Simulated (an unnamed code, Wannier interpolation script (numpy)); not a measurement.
# Strain and the Hall conductivities of HgPt, part 2 of 2

Aim: follow the Hall conductivities of HgPt as the cell is strained.

unnamed code; PBE, plane waves, spinors with spin–orbit coupling; Wannier interpolation.

So far, spin Hall conductivity: step 4 (Berry-phase sums) 478; step 7 (interpolation on dense meshes) 583.

## 8. SCF on spinors, the unnamed code

Level of this step: PBE plane-wave DFT on spinors with spin-orbit coupling, PAW potentials (unnamed code).

The cell is changed (axial strain -0.040, counted from the unstrained cell), and the chain is run anew.

The cell differs from the one that the last finished run ended in (a 2.859 → 3.032 Å, b 2.859 → 3.032 Å, c 4.131 → 3.672 Å).

Contents of input.yaml:

```yaml
crystal:
  lattice:
    - [3.03226418, 0.0, 0.0]
    - [0.0, 3.03226418, 0.0]
    - [0.0, 0.0, 3.672]
  atoms:
    - { symbol: Hg, position: [0.0, 0.0, 0.0] }
    - { symbol: Pt, position: [0.5, 0.5, 0.5] }
kpoints:
  mp_grid: { grid: [7, 7, 6] }
  band_path:
    path:
      - [0.0, 0.0, 0.0]
      - [0.0, 0.5, 0.0]
      - [0.5, 0.5, 0.0]
      - [0.0, 0.0, 0.0]
      - [0.0, 0.0, 0.5]
      - [0.0, 0.5, 0.5]
    npoints: 15
scf:
  occupations: { method: fermi_dirac, width: 0.05 }
  n_extra_bands: 16
  max_iter: 120
hamiltonian:
  xc: pbe
magnetization:
  noncollinear: true
  spin_orbit: true
output:
  write_bands: true
  eigenvalues: true
checkpoint:
  write: ck
```

Launch:

```console
$ dft run input.yaml --threads 2 --pin off --max-ram 5120MiB --backend cpu --events-out ev --progress --plain --runs-dir out
```

Numbers of over 12 decimals in the logs are rounded to 6 here.

Log:

```text
[...]
Crystal: 2 atoms, lattice volume = 33.763 Å³
Basis set: ecut = 420 eV, 629 PW (Γ)
Bands: 54, of which v1, the nominal top of the filled ones, is band 38 counted from 1 (37 counted from 0)
Symmetry: 16 space group operations + 16 with time reversal
[...]
k-points: 40 of 294
Projection manifold: j_resolved (fully-relativistic pseudo-atomic orbitals)
[...]
k-point 0: bands = [... 34 lower, 20.0277, 20.0277, 20.8562, 20.8562, 23.4787, 23.4787, 28.4295, 28.4295, ... 12 higher]
  k-point 1: bands = [... 34 lower, 19.8457, 19.8457, 20.6251, 20.6251, 21.8355, 21.8355, 28.9155, 28.9155, ... 12 higher]
  k-point 2: bands = [... 34 lower, 19.3970, 19.3970, 20.1463, 20.1463, 20.3227, 20.3227, 31.0751, 31.0751, ... 12 higher]
  k-point 39: bands = [... 34 lower, 20.7850, 20.7850, 23.0472, 23.0472, 24.6874, 24.6874, 26.4013, 26.4013, ... 12 higher]
[key lines of the parts left out:]
SCF converged after 8 iterations
Magnetization: |M| = 0.0000 μB,  M = (+0.0000, +0.0000, +0.0000) μB
Free energy (F): -26411.545946 eV
Fermi energy:    21.692988 eV
```

The job ended after 15 s (2 threads of Arm Neoverse V1, shared host; peak memory 0.47 GiB).

Read from the output:

```yaml
fermi_energy: 21.69 eV
```

The run, held to time reversal, converged; its Fermi energy lies at 21.69 eV on this program's zero.

## 9. Overlaps and projections

The Wannier step is made anew for this run.

Trial orbitals: Hg 6s, Hg 6p, Hg 5d, Pt 6s, Pt 6p and Pt 5d (36 spinor functions). The windows are counted from the Fermi energy of the run before: outer to 37.8 eV above it, frozen to 3.0 eV.

input.yaml, the sections that differ from step 8:

```yaml
kpoints:
  mp_grid: { grid: [7, 7, 6] }
checkpoint:
  read: ck
output:
  wannier:
    kmesh: [5, 5, 4]
    projections:
      - { species: Hg, l: s, shell: 6 }
      - { species: Hg, l: p, shell: 6 }
      - { species: Hg, l: d, shell: 5 }
      - { species: Pt, l: s, shell: 6 }
      - { species: Pt, l: p, shell: 6 }
      - { species: Pt, l: d, shell: 5 }
    seedname: w
    disentanglement: { window: [10.66, 59.5], frozen_window: [10.66, 24.69] }
# crystal, scf, hamiltonian, magnetization: as in step 8
```

Log:

```text
[...]
Crystal: 2 atoms, lattice volume = 33.763 Å³
Basis set: ecut = 420 eV, 629 PW (Γ)
Bands: 54, of which v1, the nominal top of the filled ones, is band 38 counted from 1 (37 counted from 0)
Symmetry: 16 space group operations + 16 with time reversal
[...]
k-points: 40 of 294
Projection manifold: j_resolved (fully-relativistic pseudo-atomic orbitals)
[...]
k-point 0: bands = [... 34 lower, 20.0276, 20.0276, 20.8562, 20.8562, 23.4787, 23.4787, 28.4295, 28.4295, ... 12 higher]
  k-point 1: bands = [... 34 lower, 19.8456, 19.8456, 20.6250, 20.6250, 21.8355, 21.8355, 28.9155, 28.9155, ... 12 higher]
  k-point 2: bands = [... 34 lower, 19.3970, 19.3970, 20.1462, 20.1462, 20.3227, 20.3227, 31.0751, 31.0751, ... 12 higher]
  k-point 39: bands = [... 34 lower, 20.7849, 20.7849, 23.0472, 23.0472, 24.6874, 24.6874, 26.4012, 26.4012, ... 12 higher]
[key lines of the parts left out:]
SCF converged after 3 iterations
Magnetization: |M| = 0.0000 μB,  M = (+0.0000, +0.0000, +0.0000) μB
Free energy (F): -26411.545946 eV
Fermi energy:    21.692986 eV
```

Run time: 42 s. Hardware: 2 threads; peak memory 0.81 GiB; 79 s of CPU time.

The run wrote the overlaps, projections and energies for the next step.

## 10. Berry-phase sums

The script again builds its own model from the overlaps and sums it.

Contents of berry.in:

```
seed = w
model = projections
fermi_energy = 21.69299
temperature = 300
threads = 2
electrons = 22
meshes = 15 15 12  35 35 28  50 50 40
reduce_mesh = true
outer_window = 10.66 58.77
frozen_window = 10.66 24.69
subspace_iterations = 15
spread_steps = 150
start = atomic
broadening = 0.1
bands_file = bands.tsv
path = 0 0 0  0 0.5 0  0.5 0.5 0  0 0 0  0 0 0.5  0 0.5 0.5
check_window = 1.5
```

Launch:

```console
$ python berry.py berry.in
```

Log:

```text
Wannier interpolation of Berry-phase quantities

 bands 90, functions 36, k-points 100 (5 5 4), neighbours 6
 states in the outer window: 64 to 72; frozen: 22 to 24
 subspace: Omega_I = 27.7859 A^2 after 15 iterations; least singular value of the projections 1.03e-01; spread descent 58 steps; share on the trial orbitals 0.9891
 total spread 45.2002 A^2
   n      centre (A)                     spread (A^2)
   1    0.0000   -0.0001    0.0000     1.4053
   2   -0.0001   -0.0001    0.0000     1.4053
   3    0.0000    0.0000   -0.0001     1.9288
   4    0.0000    0.0000    0.0000     1.9288
   5    0.0000    0.0000    0.0000     1.8361
   6    0.0002    0.0000    0.0000     1.8361
[...]
sums are averaged over 32 operations of the point group (16 with time reversal)
 Fermi level of the model for 22 electrons at 300 K: 21.5530 eV (-140 meV from the typed one)

 bands on the path within 1.5 eV of the Fermi level: miss against the run's own, r.m.s. 19.4 meV, largest 91 meV (454 levels)
 model ready after 16 s

 anomalous Hall conductivity at the Fermi level (S/cm)
   mesh            T = 0: yz          zx          xy    |  T: yz          zx          xy       seconds   points summed
   15   15   12          0.0         0.0         0.0  |         0.0         0.0         0.0       4.2      2700
   35   35   28          0.0         0.0         0.0  |         0.0         0.0         0.0       5.8      4000
   50   50   40          0.0         0.0         0.0  |         0.0         0.0         0.0      17.9     12600
 mesh 15 15 12: spin Hall z:xy x:yz y:zx     507.1     650.7     573.3; orbital    -413.6    -882.3     152.8; Nernst   0.000   0.000   0.000
 mesh 35 35 28: spin Hall z:xy x:yz y:zx     536.6     656.6     547.5; orbital    -426.1    -850.0     109.3; Nernst   0.000   0.000   0.000
 mesh 50 50 40: spin Hall z:xy x:yz y:zx     519.9     639.6     553.2; orbital    -427.7    -858.8     115.9; Nernst   0.000   0.000   0.000
 largest part removed by the averaging on the shifted mesh 15 15 12 (noise of model and mesh): ahc 0, shc 25, ohc 103

 at the Fermi level, T = 300 K: states below 21.997, density of states 0.467 /eV a cell
[...]
plasma energies xx yy zz (eV):    5.955    5.955    7.854
[...]
spin Hall conductivity ((hbar/e) S/cm); rows current, columns field
   x         0.0        0.0        0.0
             0.0        0.0      639.6
             0.0     -553.2        0.0
   y         0.0        0.0     -639.6
             0.0        0.0        0.0
           553.2        0.0        0.0
   z         0.0      519.9        0.0
          -519.9        0.0        0.0
             0.0        0.0        0.0
 orbital (atom-centred) Hall conductivity ((hbar/e) S/cm); rows current, columns field
   x         0.0        0.0        0.0
             0.0        0.0     -858.8
             0.0     -115.9        0.0
   y         0.0        0.0      858.8
             0.0        0.0        0.0
           115.9        0.0        0.0
   z         0.0     -427.7        0.0
           427.7        0.0        0.0
             0.0        0.0        0.0
[...]
done after 44 s
```

Run time: 44 s. Hardware: 2 threads; peak memory 0.44 GiB.

Counting electrons on the dense mesh moves the Fermi energy by -140 meV from the typed one; the mesh and smearing of the self-consistent run and the miss of the model all enter. All sums of the script use the moved value.

The model follows the run's bands within 1.5 eV of the Fermi energy to 19 meV r.m.s. and 91 meV at worst, inside the 50 and 400 meV that were set as limits.

On the meshes from coarse to fine the spin Hall component z:xy at 300 K reads 507, 537 and 520 (hbar/e) S/cm. The last step changes it by about 3 %.

## 11. Side by side

| run | spin Hall conductivity ((hbar/e) S/cm) | miss along the path near the Fermi energy, r.m.s. (eV) | core-minutes |
| --- | --- | --- | --- |
| unstrained | 478 | 0.0149 | 4.0 |
| axial strain +0.080 | 583 | 0.0218 | 3.8 |
| axial strain -0.040 | 520 | 0.0194 | 3.4 |

The runs together, line x:yz. The spin Hall conductivity, x:yz by shift of the Fermi energy, zero at the neutral filling; values in (hbar/e) S/cm:

| shift of the Fermi energy (eV) | unstrained | axial strain +0.080 | axial strain -0.040 |
| --- | --- | --- | --- |
| -1.50 | 1296 | 849 | 1686 |
| -1.35 | 1683 | 1090 | 1970 |
| -1.20 | 1724 | 1387 | 1605 |
| -1.05 | 1466 | 1425 | 1349 |
| -0.95 | 1319 | 1360 | 1226 |
| -0.80 | 1161 | 1263 | 1104 |
| -0.65 | 1044 | 1182 | 979 |
| -0.50 | 967 | 1055 | 882 |
| -0.35 | 878 | 918 | 794 |
| -0.20 | 800 | 830 | 726 |
| -0.05 | 733 | 798 | 657 |
| 0.00 | 705 | 771 | 640 |
| 0.05 | 686 | 759 | 629 |
| 0.20 | 635 | 717 | 580 |
| 0.35 | 582 | 678 | 545 |
| 0.50 | 548 | 620 | 507 |
| 0.65 | 513 | 578 | 478 |
| 0.80 | 471 | 549 | 441 |
| 0.95 | 446 | 499 | 430 |
| 1.05 | 410 | 474 | 399 |
| 1.20 | 410 | 420 | 402 |
| 1.35 | 375 | 411 | 383 |
| 1.50 | 366 | 354 | 427 |

The three components z:xy, x:yz and y:zx, in (ħ/e) S/cm:

| run | z:xy | x:yz | y:zx |
| --- | --- | --- | --- |
| unstrained | 478 | 705 | 694 |
| axial strain +0.080 | 583 | 771 | 714 |
| axial strain -0.040 | 520 | 640 | 553 |

## 12. Results

| Quantity | Value |
| --- | --- |
| spin Hall conductivity z:xy, unstrained | 478 (hbar/e) S/cm |
| spin Hall conductivity z:xy, axial strain +0.080 | 583 (hbar/e) S/cm |
| spin Hall conductivity z:xy, axial strain -0.040 | 520 (hbar/e) S/cm |

**Reading.** The component that moves most, y:zx, spans 553 to 714 (ħ/e) S/cm over the 3 runs whose values stand, and z:xy spans 478 to 583. Atoms moved with the cell and were not relaxed. The key l_leaves_out is set in some of the runs alone, so the orbital Hall values in their logs rest on different operators. Axial strain changes the main axis by the stated share at fixed volume. Only the intrinsic part is computed; wherever there are carriers, scattering adds side-jump and skew parts of either sign.

[Logs and program files are shortened in this print: banners, set-up blocks, solver, clock and traceback lines can be left out without a mark of their own.]

[Logs are printed without paths, hosts, clocks, repeated set-up lines and the standing remarks that a program may print on its own settings, such as how far it seeks lower states.]

[Hosts, paths, dates, database ids (printed as entryN), source tags and the programs' standing remarks are cut or masked in the printed files.]

[Where a cell is said to come from a database of computed structures, the database is the Materials Project.]

[Lattice constants of own cells that a recipe calls measured were typed without a cited source.]
